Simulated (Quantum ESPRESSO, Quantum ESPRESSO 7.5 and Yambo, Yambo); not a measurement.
# A GW chain in Yambo: TlBr (Pm-3m)

Wanted: ground state, empty states, screening and self-energy for TlBr (Pm-3m).

Method: PBE and many-body steps on it, plane waves, in Quantum ESPRESSO 7.5 and Yambo 5.3.0.

This is a report of a sequence of runs, with most program output left out.

## (1) The structure

Symmetry: Pm-3m, No. 221, cubic system. The conventional cell has a = 3.980 Å, b = 3.980 Å, c = 3.980 Å, α = 90.00°, β = 90.00°, γ = 90.00°. Tl has 8 Br at 3.45 Å nearest. Nearest to Br lie 8 Tl at 3.45 Å. Farther neighbours and most contacts between anions are not listed.

As a file:

```cif
data_structure
_symmetry_space_group_name_H-M 'P 1'
_symmetry_Int_Tables_number 1
_cell_length_a 3.9800
_cell_length_b 3.9800
_cell_length_c 3.9800
_cell_angle_alpha 90.000
_cell_angle_beta 90.000
_cell_angle_gamma 90.000
_cell_volume 63.04
loop_
_atom_site_label
_atom_site_type_symbol
_atom_site_fract_x
_atom_site_fract_y
_atom_site_fract_z
_atom_site_occupancy
Tl1 Tl 0.00000 0.00000 0.00000 1
Br2 Br 0.50000 0.50000 0.50000 1
```

The cell and positions come from the Crystallography Open Database and are kept as given unless a step says otherwise. Spin-orbit coupling is left out unless a step names it.

## (2) Ground state

This step: Quantum ESPRESSO 7.5; DFT, PBE, plane waves, norm-conserving pseudopotentials.

The ground-state density comes first.

Contents of pw.in:

```
&control
  calculation = 'scf'
  prefix = 'x'
  outdir = 'o'
  pseudo_dir = 'pseudo'
/
&system
  ibrav = 0
  nat = 2
  ntyp = 2
  ecutwfc = 54.0
  nbnd = 15
  force_symmorphic = .true.
/
&electrons
  conv_thr = 1e-10
  electron_maxstep = 80
  mixing_beta = 0.5
/
ATOMIC_SPECIES
  Tl 204.38 Tl.upf
  Br 79.904 Br.upf
CELL_PARAMETERS angstrom
  3.9800000000 0.0000000000 0.0000000000
  0.0000000000 3.9800000000 0.0000000000
  0.0000000000 0.0000000000 3.9800000000
ATOMIC_POSITIONS crystal
  Tl 0.0000000000 0.0000000000 0.0000000000
  Br 0.5000000000 0.5000000000 0.5000000000
K_POINTS automatic
  6 6 6 0 0 0
```

The run is started by

```
$ OMP_NUM_THREADS=1 mpirun -n 4 pw.x -nk 4 -in pw.in > pw.out
```

Run time: 4.2 s. Hardware: 4 MPI ranks of Arm Neoverse V1, shared host; peak memory 0.23 GiB.

Numbers from this step:

| Property | Result |
| --- | --- |
| total energy | -2084.4321 eV |
| gap | 1.863 eV |
| k of the valence top | 0, 0, -0.5 |
| k of the conduction bottom | 0, 0, -0.5 |
| least direct gap | 1.863 eV |

The gap is direct, at (0.000, 0.000, -0.500).

## (3) Bands along the symmetry lines

The cheap functional maps the bands first; the places of the edges decide which points the dearer methods must see.

Contents of pw.in:

```
&control
  calculation = 'bands'
  prefix = 'x'
  outdir = 'o'
  pseudo_dir = 'pseudo'
/
&system
  ibrav = 0
  nat = 2
  ntyp = 2
  ecutwfc = 54.0
  nbnd = 16
  force_symmorphic = .true.
/
&electrons
  conv_thr = 1e-9
  electron_maxstep = 80
  diago_full_acc = .true.
  diago_thr_init = 5e-6
/
ATOMIC_SPECIES
  Tl 204.38 Tl.upf
  Br 79.904 Br.upf
CELL_PARAMETERS angstrom
  3.9800000000 0.0000000000 0.0000000000
  0.0000000000 3.9800000000 0.0000000000
  0.0000000000 0.0000000000 3.9800000000
ATOMIC_POSITIONS crystal
  Tl 0.0000000000 0.0000000000 0.0000000000
  Br 0.5000000000 0.5000000000 0.5000000000
K_POINTS crystal
  50
  0.00000000 0.00000000 0.00000000 1
  0.00000000 0.06250000 0.00000000 1
  0.00000000 0.12500000 0.00000000 1
  0.00000000 0.18750000 0.00000000 1
  0.00000000 0.25000000 0.00000000 1
  0.00000000 0.31250000 0.00000000 1
  0.00000000 0.37500000 0.00000000 1
  0.00000000 0.43750000 0.00000000 1
  0.00000000 0.50000000 0.00000000 1
  0.06250000 0.50000000 0.00000000 1
  0.12500000 0.50000000 0.00000000 1
  0.18750000 0.50000000 0.00000000 1
  0.25000000 0.50000000 0.00000000 1
  0.31250000 0.50000000 0.00000000 1
  0.37500000 0.50000000 0.00000000 1
  0.43750000 0.50000000 0.00000000 1
  0.50000000 0.50000000 0.00000000 1
  0.43750000 0.43750000 0.00000000 1
  0.37500000 0.37500000 0.00000000 1
  0.31250000 0.31250000 0.00000000 1
  0.25000000 0.25000000 0.00000000 1
  0.18750000 0.18750000 0.00000000 1
  0.12500000 0.12500000 0.00000000 1
  0.06250000 0.06250000 0.00000000 1
  0.00000000 0.00000000 0.00000000 1
  0.06250000 0.06250000 0.06250000 1
  0.12500000 0.12500000 0.12500000 1
  0.18750000 0.18750000 0.18750000 1
  0.25000000 0.25000000 0.25000000 1
  0.31250000 0.31250000 0.31250000 1
  0.37500000 0.37500000 0.37500000 1
  0.43750000 0.43750000 0.43750000 1
  0.50000000 0.50000000 0.50000000 1
  0.43750000 0.50000000 0.43750000 1
  0.37500000 0.50000000 0.37500000 1
  0.31250000 0.50000000 0.31250000 1
  0.25000000 0.50000000 0.25000000 1
  0.18750000 0.50000000 0.18750000 1
  0.12500000 0.50000000 0.12500000 1
  0.06250000 0.50000000 0.06250000 1
  0.00000000 0.50000000 0.00000000 1
  0.50000000 0.50000000 0.50000000 1
  0.50000000 0.50000000 0.43750000 1
  0.50000000 0.50000000 0.37500000 1
  0.50000000 0.50000000 0.31250000 1
  0.50000000 0.50000000 0.25000000 1
  0.50000000 0.50000000 0.18750000 1
  0.50000000 0.50000000 0.12500000 1
  0.50000000 0.50000000 0.06250000 1
  0.50000000 0.50000000 0.00000000 1
```

It took 3.1 s on 4 MPI ranks; peak memory 0.2 GiB; 12 s of CPU time.

This step gave:

```
gap                        : 1.863 eV
k of the valence top       : 0, 0.5, 0
k of the conduction bottom : 0, 0.5, 0
least direct gap           : 1.863 eV
```

The gap is 1.863 eV, as in the run before at this level.

Electronic bands along the path, in eV, zero at the top of the highest filled band:

```csv
point,band 7,band 8,band 9,band 10,band 11,band 12,band 13,band 14
Γ,-4.65,-1.30,-1.30,-1.30,7.02,7.02,7.23,7.23
halfway,-5.10,-1.06,-1.06,-0.92,4.08,6.49,6.49,7.40
X,-5.53,-0.80,-0.80,0.00,1.86,5.77,5.77,8.04
halfway,-5.00,-2.09,-1.12,-0.76,3.40,5.11,6.39,8.69
M,-3.75,-2.92,-2.92,-0.71,4.88,4.88,7.39,7.70
halfway,-4.99,-2.18,-0.91,-0.37,3.63,5.45,6.50,8.66
Γ,-4.65,-1.30,-1.30,-1.30,7.02,7.02,7.23,7.23
halfway,-4.73,-1.84,-1.84,-0.57,4.45,4.45,4.91,10.01
R,-2.76,-1.92,-1.92,-1.92,2.15,2.15,2.15,12.81
halfway,-4.47,-2.06,-1.43,-1.39,3.49,3.65,5.83,9.77
X,-5.53,-0.80,-0.80,0.00,1.86,5.77,5.77,8.04
jump to R,-2.76,-1.92,-1.92,-1.92,2.15,2.15,2.15,12.81
halfway,-3.34,-2.49,-2.49,-1.38,3.42,3.42,4.13,9.71
M,-3.75,-2.92,-2.92,-0.71,4.88,4.88,7.39,7.70
```

## (4) Empty states on the mesh, 4×4×4 mesh, 175 bands

The sums over transitions need many empty states on a uniform mesh; this step solves for them.

Contents of pw.in:

```
&control
  calculation = 'nscf'
  prefix = 'x'
  outdir = 'o'
  pseudo_dir = 'pseudo'
/
&system
  ibrav = 0
  nat = 2
  ntyp = 2
  ecutwfc = 54.0
  nbnd = 175
  force_symmorphic = .true.
/
&electrons
  conv_thr = 1e-9
  electron_maxstep = 80
  diago_full_acc = .true.
  diago_thr_init = 5e-6
/
ATOMIC_SPECIES
  Tl 204.38 Tl.upf
  Br 79.904 Br.upf
CELL_PARAMETERS angstrom
  3.9800000000 0.0000000000 0.0000000000
  0.0000000000 3.9800000000 0.0000000000
  0.0000000000 0.0000000000 3.9800000000
ATOMIC_POSITIONS crystal
  Tl 0.0000000000 0.0000000000 0.0000000000
  Br 0.5000000000 0.5000000000 0.5000000000
K_POINTS automatic
  4 4 4 0 0 0
```

The job ended after 14 s (4 MPI ranks; peak memory 0.36 GiB; 57 s of CPU time).

Numbers from this step:

| Quantity | Value |
| --- | --- |
| gap | 1.863 eV |
| k of the valence top | 0, 0, -0.5 |
| k of the conduction bottom | 0, 0, -0.5 |
| least direct gap | 1.863 eV |
| k points computed | 10 |
| lowest point of the top converged band, above the valence top | 100.3108 eV |

On this mesh the gap is 1.863 eV.

## (5) Conversion and set-up

This step: Yambo 5.3.0; conversion and set-up on PBE, plane waves, norm-conserving pseudopotentials.

The states are converted to the many-body program's format and the q mesh is built.

The run is started by

```
$ (cd o/x.save; p2y > p2y.log; mv SAVE ../..); yambo > setup.log
```

## (6) Screening and self-energy, 4×4×4 mesh, 175 bands, screening to 142.9 eV

Now the one-shot GW correction: screening in the RPA, then the self-energy of the levels asked for.

This step: G0W0 on PBE, plane waves, norm-conserving pseudopotentials.

Contents of gw1.in:

```
HF_and_locXC
gw0
dyson
ppa
em1d
rim_cut
RandQpts= 1000000
RandGvec= 1 RL
EXXRLvcs= 54 Ry
VXCRLvcs= 216 Ry
Chimod= "HARTREE"
% BndsRnXp
 1 | 175 |
%
NGsBlkXp= 10.5 Ry
% LongDrXp
 1 | 1 | 1 |
%
% GbndRnge
 1 | 175 |
%
DysSolver= "n"
ExtendOut
PPAPntXp= 27.21138 eV
% QPkrange
 3 | 3 | 9 | 12 |
 1 | 1 | 9 | 12 |
%
```

The run is started by

```
$ OMP_NUM_THREADS=1 mpirun -n 4 yambo -F gw1.in -J gw1 -C gw1 > gw1.log
```

Numbers from this step:

```
G0W0 gap on the points computed              : 2.844 eV
starting gap on the mesh                     : 1.863 eV
k of the valence top                         : 0, 0, -0.5
k of the conduction bottom                   : 0, 0, -0.5
least direct G0W0 gap on the computed points : 2.844 eV
Z at the valence top                         : 0.8059
Z at the conduction bottom                   : 0.8314
```

The gap on the mesh goes from 1.86 eV to 2.84 eV, a correction of +0.98 eV.

Limits: finite bands, cutoff and mesh; exchange with frozen shells missing; no spin-orbit coupling; coarse k mesh. v1 is the top filled band, c1 the lowest empty one. The levels before and after the correction (eV, zero at the valence-band top of each column):

```csv
,conduction bottom,valence top
Kohn-Sham,1.86,0.00
G0W0,2.84,0.00
```

```csv
,level,energy (eV)
Kohn-Sham,(0 0 -0.5) v2,-0.799
Kohn-Sham,(0 0 -0.5) v1,0.000
Kohn-Sham,(0 0 -0.5) c1,1.863
Kohn-Sham,(0 0 -0.5) c2,5.773
G0W0,(0 0 -0.5) v2,-0.709
G0W0,(0 0 -0.5) v1,0.000
G0W0,(0 0 -0.5) c1,2.844
G0W0,(0 0 -0.5) c2,6.945
```

## (7) Where the time went

Times are wall times on the hardware named with each run, good to a factor of about two.

```csv
step,time,memory (GiB)
ground state,4.2 s,0.23
bands along the symmetry lines,3.1 s,0.2
empty states on the mesh,14 s,0.36
```

## (8) Outcome

```
PBE gap              : 1.86 eV, direct
G0W0 gap on the mesh : 2.84 eV
GW settings          : 4×4×4 mesh, 175 bands, screening to 142.9 eV, Godby-Needs plasmon pole
known limits         : not at the basis limit; exchange with frozen shells missing; no spin-orbit coupling; coarse k mesh
```

In words: G0W0 moves the gap on the mesh from 1.86 eV to 2.84 eV (+0.98 eV), with Z of 0.81 and 0.83 at the edges. Only 2 of the mesh's irreducible points were corrected, so a valley elsewhere could overtake. The dearest step here is «screening and self-energy». Bands and cutoff are finite, so the gap is not at the basis limit. The miss can reach some tenths of an eV and take either sign; the mesh is an error of its own. In the G0W0 run levels were corrected at 2 k points alone, so a gap called «on the mesh» is the least over those, and an edge elsewhere would be missed. The 4×4×4 mesh is coarse for this cell, which bears on the long-range parts of exchange and screening. Where an edge is built on 6p states of lead, bismuth or thallium, scalar-relativistic gaps usually stand too wide, by a few tenths to over one eV. The norm-conserving file of at least one element keeps a d shell over frozen s and p shells of the same row. Exchange with those shells is missing from the self-energy, an error of 0.3 to 0.9 eV in cases checked, whose sign depends on which edge lies on those atoms. The many-body steps are scalar-relativistic: spin-orbit coupling is not in them.

[Paths, hosts, dates, memory and timing lines, banners, echoed tables and standing remarks are left out of the program output.]

[Logs are printed without paths, hosts, clocks, repeated set-up lines and the standing remarks that a program may print on its own settings, such as how far it seeks lower states.]

[Runs of the session that timed out or met a known fault of the program may be left out.]

[Hosts, paths, dates, database ids (printed as entryN), source tags and the programs' standing remarks are cut or masked in the printed files.]
